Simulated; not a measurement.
# Ce (Fm-3m) at temperature and pressure, part 4 of 4

Aim: how pressure changes the thermal expansion of Ce.

DFT PBE, scalar-relativistic, plane waves, PAW.

So far, principal linear expansion coefficients at 298 K (× 1e-6/K): step 7 (the quasi-harmonic study, pressure 5 GPa) 10.3.

**10. The quasi-harmonic study, pressure 20 GPa**

The study relaxes the crystal at several strains, solves the phonons on some of them and minimises the free energy at each temperature (static energy, vibrations, the electrons in a metal, and PV under a set pressure); the q-mesh sets how far the force constants reach.

input.yaml

```yaml
crystal:
  lattice:
    - [0.0, 2.1571634394, 2.1571634394]
    - [2.1571634394, 0.0, 2.1571634394]
    - [2.1571634394, 2.1571634394, 0.0]
  atoms:
    - { symbol: Ce, position: [0.0, 0.0, 0.0] }
kpoints:
  mp_grid: { grid: [16, 16, 16] }
hamiltonian:
  xc: pbe
scf:
  occupations: { method: methfessel_paxton, width: 0.2 }
output:
  eigenvalues: true
phonons:
  method: dfpt
  qmesh: [4, 4, 4]
  temperatures: { t_max: 1200.0, t_step: 50 }
  thermal_expansion: { pressure: 20.0 }
```

Launch:

```console
$ dft run input.yaml --threads 4 --pin off --max-ram 8192MiB --backend cpu --events-out ev --progress --plain --runs-dir out
```

Numbers of over 12 decimals in the logs are rounded to 6 here.

Output:

```text
[...]
Crystal: 1 atoms, lattice volume = 20.076 Å³
Basis set: ecut = 487.2 eV, 531 PW (Γ), exchange–correlation on 48×48×48 points (8 copies of the dense FFT grid, shifted against one another)
Bands: 16, of which v1, the nominal top of the filled ones, is band 6 counted from 1 (5 counted from 0)
Symmetry: 48 space group operations
[...]
k-points: 145 of 4096
[...]
SCF iter   1: F=—  HF=-6579.196108 eV  |F-HF|=—  |Δ(HF+E_count)|=         —  Δρ=2.96e-1  dr2=1.14e1  ethr=3.10e-3  ⟨swp⟩=4.7  Hψ=12372  notcnv=0
[...]
SCF iter  13: F=-6575.287605 eV  HF=-6575.287605 eV  |F-HF|=9.09e-13  |Δ(HF+E_count)|=  7.28e-12  S|Δr|=    0.00e0  Δρ=3.14e-8  dr2=5.90e-14  ethr=1.00e-12  ⟨swp⟩=11.1  Hψ=11070  notcnv=0
SCF 1 converged in 13 iterations: F = -6575.287605 eV  dr2 = 5.90e-14
[...]
relax step   1: F+E_penalty+E_count = -6575.28760502 eV  Δ(F+E_penalty+E_count) = +0.000e0 eV  max|allowed force component| = 0.000e0 eV/Å  Δτ_max = 0.0000 Å  (13 SCF iters, accepted)
SCF converged after 13 iterations
[...]
Free energy (F): -6575.287605 eV
[...]
Internal energy: -6575.289225 eV  (E = F + TS)
E sigma→0 (E₀):  -6575.288010 eV
Entropy (-TS):   0.001620 eV (1.620 meV/atom)
Fermi energy:    22.246064 eV
[...]
--- Stress (GPa, compression-positive) ---
       19.985756       0.000000       0.000000
       -0.000000      19.985756      -0.000000
        0.000000       0.000000      19.985756
  P = ⅓ Tr σ = 19.9858 GPa (199.858 kbar)
--- Band table (eV; the first three rows and the last of 145) ---
  k-point 0: bands = [... 2 lower, 7.2821, 7.2821, 20.5071, 21.5241, 22.5966, 22.5966, 22.5966, 23.7367, ... 6 higher]
  k-point 1: bands = [... 2 lower, 7.2526, 7.2526, 20.7629, 21.4226, 22.5667, 22.6024, 22.6024, 23.4608, ... 6 higher]
  k-point 2: bands = [... 2 lower, 7.1697, 7.1697, 20.9623, 21.6242, 22.4818, 22.6207, 22.6207, 23.2200, ... 6 higher]
  k-point 144: bands = [... 2 lower, 3.5078, 4.9302, 20.5344, 22.0448, 22.0448, 22.3442, 23.2056, 23.2056, ... 6 higher]
── thermal expansion: 3 new cells, 3 in all ──
thermal expansion: relaxation of cell 2
thermal expansion: relaxation of cell 3
── thermal expansion: 2 new cells, 5 in all ──
thermal expansion: relaxation of cell 4
thermal expansion: lower-state search of cell 4
thermal expansion: electrons of cell 4
thermal expansion: phonons of cell 4
thermal expansion: relaxation of cell 5
thermal expansion: electrons of cell 1
thermal expansion: electrons of cell 2
thermal expansion: electrons of cell 3
thermal expansion: electrons of cell 5
thermal expansion: phonons of cell 5
── thermal expansion: 5 new cells, 10 in all ──
thermal expansion: relaxation of cell 6
thermal expansion: relaxation of cell 7
thermal expansion: relaxation of cell 8
thermal expansion: relaxation of cell 9
thermal expansion: relaxation of cell 10
thermal expansion: electrons of cell 6
thermal expansion: electrons of cell 7
thermal expansion: electrons of cell 8
thermal expansion: electrons of cell 9
thermal expansion: electrons of cell 10
thermal expansion: phonons of cell 6
thermal expansion: phonons of cell 7
--- Relaxed structure (1 steps of the walk, 1 accepted, 0 SCFs on fresh bases) ---
  F+E_penalty+E_count = -6575.28760502 eV   max|allowed force component| = 0.000e0 eV/Å
  atoms:
    - { symbol: Ce, position: [0.0, 0.0, 0.0] }
--- Thermal expansion: 10 cells in 3 rounds, 20 GPa ---
  no lower state was reached at cell 4; its state was not examined: fill_not_monotonic
  without vibrations: a 3.05039, b 3.05039, c 3.05039 Å, V 20.0702 Å³, B 120.02 GPa
  at 0 K: a 3.05260, b 3.05260, c 3.05260 Å, V 20.1137 Å³, B 119.82 GPa
  zero-point expansion: a +0.072, b +0.072, c +0.072, V +0.217 %
[...]
0.00    3.05260    3.05260    3.05260    20.1137 |    0.00    0.00    0.00    0.00 |   17.93 |     0.000     0.000 |   119.82   119.82
   150.00    3.05460    3.05460    3.05460    20.1534 |    7.23    7.23    7.23   21.69 |   22.84 |    22.952    22.850 |   119.59   120.13
   298.15    3.05805    3.05805    3.05805    20.2218 |    7.82    7.82    7.82   23.46 |       - |    25.645    25.406 |   119.38   120.50
   400.00    3.06051    3.06051    3.06051    20.2706 |    7.92    7.92    7.92   23.76 |   23.65 |    26.463    26.134 |   119.22   120.72
   550.00    3.06417    3.06417    3.06417    20.3434 |    8.03    8.03    8.03   24.10 |   23.87 |    27.455    26.990 |   118.91   120.96
   700.00    3.06790    3.06790    3.06790    20.4178 |    8.18    8.18    8.18   24.55 |   24.11 |    28.491    27.877 |   118.52   121.14
   850.00    3.07171    3.07171    3.07171    20.4939 |    8.37    8.37    8.37   25.12 |   24.38 |    29.679    28.898 |   118.07   121.27
  1000.00    3.07562    3.07562    3.07562    20.5724 |    8.62    8.62    8.62   25.85 |   24.70 |    31.047    30.073 |   117.59   121.40
  1150.00    3.07967    3.07967    3.07967    20.6537 |    8.91    8.91    8.91   26.74 |   25.07 |    32.591    31.393 |   117.09   121.56
  1200.00    3.08105    3.08105    3.08105    20.6815 |    9.03    9.03    9.03   27.08 |   25.20 |    33.142    31.861 |   116.92   121.62
[...]
vibrations' free energy: its fit passes through its cells
[...]
free energies summed between the sampled wave vectors
[...]
```

Elapsed: 18 min, on 4 threads of Arm Neoverse V2, shared host; peak memory 3.9 GiB; 68 min of CPU time.

This step gave:

| Quantity | Value |
| --- | --- |
| pressure | 19.99 GPa |
| volume expansion coefficient at 298 K | 23.46 1e-6/K |
| C_P at 298 K | 25.64 J/mol-atom/K |
| entropy at 298 K | 42.48 J/mol-atom/K |
| isothermal bulk modulus at 298 K | 119.4 GPa |
| Grüneisen parameter at 298 K | 1.343 |
| volume at 298 K | 20.22 Å³/atom |
| principal linear expansion coefficients at 298 K | 7.821, 7.821, 7.821 1e-6/K |

Strained cells of the study; zero-point energy where phonons were solved; the pressures are stresses at a fixed cutoff and can carry an offset from the finite basis. Expansion cells, by row:

| cell | \|a\| (Å) | \|b\| (Å) | \|c\| (Å) | V (Å³/atom) | E - E_lowest (meV/atom) | pressure, compression positive (GPa) | gap (eV) | zero-point energy (meV/atom) |
| --- | --- | --- | --- | --- | --- | --- | --- | --- |
| 1 | 3.051 | 3.051 | 3.051 | 20.08 | 136.5 | 19.98 | - | - |
| 2 | 3.075 | 3.075 | 3.075 | 20.56 | 80.23 | 17.21 | - | - |
| 3 | 3.026 | 3.026 | 3.026 | 19.6 | 200.1 | 23.03 | - | - |
| 4 | 3.051 | 3.051 | 3.051 | 20.08 | 136.3 | 19.97 | - | 22.2 |
| 5 | 3.066 | 3.066 | 3.066 | 20.38 | 100.2 | 18.2 | - | 21.72 |
| 6 | 3.08 | 3.08 | 3.08 | 20.66 | 69.74 | 16.69 | - | 21.3 |
| 7 | 3.095 | 3.095 | 3.095 | 20.96 | 40.12 | 15.2 | - | 20.88 |
| 8 | 3.021 | 3.021 | 3.021 | 19.49 | 217 | 23.84 | - | - |
| 9 | 3.036 | 3.036 | 3.036 | 19.78 | 175.2 | 21.84 | - | - |
| 10 | 3.117 | 3.117 | 3.117 | 21.41 | 0 | 13.12 | - | - |

Quasi-harmonic; a, b, c are the run's own cell vectors. Expansion, by row:

```csv
T (K),a (Å),b (Å),c (Å),alpha (deg),beta (deg),gamma (deg),cell volume (Å³/cell),alpha_a (1e-6/K),alpha_b (1e-6/K),alpha_c (1e-6/K),alpha_V (1e-6/K),C_P (J/mol-atom/K),C_V (J/mol-atom/K),S (J/mol-atom/K),B_T (GPa),B_S (GPa),Grueneisen,extrapolation,fit error (1e-6/K)
0,3.053,3.053,3.053,60,60,60,20.11,0,0,0,0,0,0,0,119.8,119.8,-,0,0
50,3.053,3.053,3.053,60,60,60,20.12,3.4,3.4,3.4,10.2,11.21,11.21,5.942,119.8,119.9,1.321,0,0
100,3.054,3.054,3.054,60,60,60,20.13,6.29,6.29,6.29,18.88,19.92,19.87,16.93,119.7,120,1.379,0,0
150,3.055,3.055,3.055,60,60,60,20.15,7.23,7.23,7.23,21.69,22.95,22.85,25.68,119.6,120.1,1.378,0,0
200,3.056,3.056,3.056,60,60,60,20.18,7.58,7.58,7.58,22.74,24.32,24.17,32.49,119.5,120.3,1.366,0,0
250,3.057,3.057,3.057,60,60,60,20.2,7.74,7.74,7.74,23.22,25.11,24.92,38.01,119.5,120.4,1.354,0,0
298.1,3.058,3.058,3.058,60,60,60,20.22,7.82,7.82,7.82,23.46,25.64,25.41,42.48,119.4,120.5,1.343,0,0.01
300,3.058,3.058,3.058,60,60,60,20.22,7.82,7.82,7.82,23.47,25.66,25.42,42.64,119.4,120.5,1.342,0,0.01
350,3.059,3.059,3.059,60,60,60,20.25,7.88,7.88,7.88,23.63,26.09,25.81,46.63,119.3,120.6,1.332,0,0.01
400,3.061,3.061,3.061,60,60,60,20.27,7.92,7.92,7.92,23.76,26.46,26.13,50.13,119.2,120.7,1.323,0,0.01
450,3.062,3.062,3.062,60,60,60,20.29,7.96,7.96,7.96,23.87,26.8,26.43,53.27,119.1,120.8,1.315,0,0.01
500,3.063,3.063,3.063,60,60,60,20.32,7.99,7.99,7.99,23.98,27.13,26.71,56.11,119,120.9,1.308,0,0.01
550,3.064,3.064,3.064,60,60,60,20.34,8.03,8.03,8.03,24.1,27.45,26.99,58.71,118.9,121,1.301,0,0.01
600,3.065,3.065,3.065,60,60,60,20.37,8.08,8.08,8.08,24.24,27.79,27.27,61.12,118.8,121,1.295,0,0.01
650,3.067,3.067,3.067,60,60,60,20.39,8.13,8.13,8.13,24.38,28.13,27.57,63.35,118.7,121.1,1.289,0,0.01
700,3.068,3.068,3.068,60,60,60,20.42,8.18,8.18,8.18,24.55,28.49,27.88,65.45,118.5,121.1,1.283,0,0.01
750,3.069,3.069,3.069,60,60,60,20.44,8.24,8.24,8.24,24.72,28.87,28.2,67.43,118.4,121.2,1.278,0,0.01
800,3.07,3.07,3.07,60,60,60,20.47,8.31,8.31,8.31,24.92,29.26,28.54,69.31,118.2,121.2,1.272,0,0.01
850,3.072,3.072,3.072,60,60,60,20.49,8.37,8.37,8.37,25.12,29.68,28.9,71.09,118.1,121.3,1.267,0,0.01
900,3.073,3.073,3.073,60,60,60,20.52,8.45,8.45,8.45,25.35,30.11,29.27,72.8,117.9,121.3,1.262,0,0.01
950,3.074,3.074,3.074,60,60,60,20.55,8.53,8.53,8.53,25.59,30.57,29.66,74.44,117.8,121.3,1.257,0,0.01
1000,3.076,3.076,3.076,60,60,60,20.57,8.62,8.62,8.62,25.85,31.05,30.07,76.02,117.6,121.4,1.252,0,0.01
1050,3.077,3.077,3.077,60,60,60,20.6,8.71,8.71,8.71,26.13,31.54,30.5,77.55,117.4,121.5,1.248,0,0.01
1100,3.078,3.078,3.078,60,60,60,20.63,8.81,8.81,8.81,26.43,32.06,30.94,79.03,117.3,121.5,1.244,0,0.01
1150,3.08,3.08,3.08,60,60,60,20.65,8.91,8.91,8.91,26.74,32.59,31.39,80.46,117.1,121.6,1.241,0,0.01
1200,3.081,3.081,3.081,60,60,60,20.68,9.03,9.03,9.03,27.08,33.14,31.86,81.86,116.9,121.6,1.237,0,0.01
```

Table of expansion coefficient by temperature; values in 1e-6/K:

```csv
temperature (K),volume,principal 1
0,0,0
50,10.2,3.4
100,18.9,6.29
150,21.7,7.23
200,22.7,7.58
250,23.2,7.74
298,23.5,7.82
300,23.5,7.82
350,23.6,7.88
400,23.8,7.92
450,23.9,7.96
500,24.0,7.99
550,24.1,8.03
600,24.2,8.08
650,24.4,8.13
700,24.6,8.18
750,24.7,8.24
800,24.9,8.31
850,25.1,8.37
900,25.4,8.45
950,25.6,8.53
1000,25.9,8.62
1050,26.1,8.71
1100,26.4,8.81
1150,26.7,8.91
1200,27.1,9.03
```

Changing the pressure (5 → 20 GPa) takes the volume expansion at 298 K from 30.9 to 23.5 × 10⁻⁶/K and B_T from 58.6 to 119 GPa.

**11. What came out**

- settings of these figures: PBE, 487.2 eV, k 16×16×16, q 4×4×4, 5 GPa
- volume expansion coefficient at 298 K: 30.85 1e-6/K
- C_P at 298 K: 26.18 J/mol-atom/K
- entropy at 298 K: 47.45 J/mol-atom/K
- isothermal bulk modulus at 298 K: 58.60 GPa
- Grüneisen parameter at 298 K: 1.011
- volume at 298 K: 24.10 Å³/atom
- principal linear expansion coefficients at 298 K: 10.28, 10.28, 10.28 1e-6/K

What this shows: Near room temperature and at 5 GPa Ce expands by 30.9 × 10⁻⁶/K in volume by PBE, with C_P = 26.2 J/(mol K) per mole of atoms and B_T = 58.6 GPa. C_P at room temperature is 105 % of the classical 3R an atom. In this metal the study includes the electrons' free energy, which adds a term that grows with temperature, so the heat capacities need not level off at 3R. Going from 5 to 20 GPa changes the volume expansion at 298 K from 30.9 to 23.5 × 10⁻⁶/K; since α = γC_V/(B V), it follows the bulk modulus (58.6 → 119 GPa) and the Grüneisen parameter (1.0 → 1.3). The run has no spin polarisation although the cell holds an element with an open d or f shell; a magnetic state could change the volume and the force constants.

[Logs are printed without paths, hosts, clocks, repeated set-up lines and the standing remarks that a program may print on its own settings, such as how far it seeks lower states.]

[Hosts, paths, dates, database ids (printed as entryN), source tags and the programs' standing remarks are cut or masked in the printed files.]

[A step with changed settings may run another functional than the one named; its input shows which.]

[Pressures of single members of a volume series are the stress at the run's cutoff; with an incomplete basis they can lie off −dE/dV of the same runs, and they are not shown converged.]
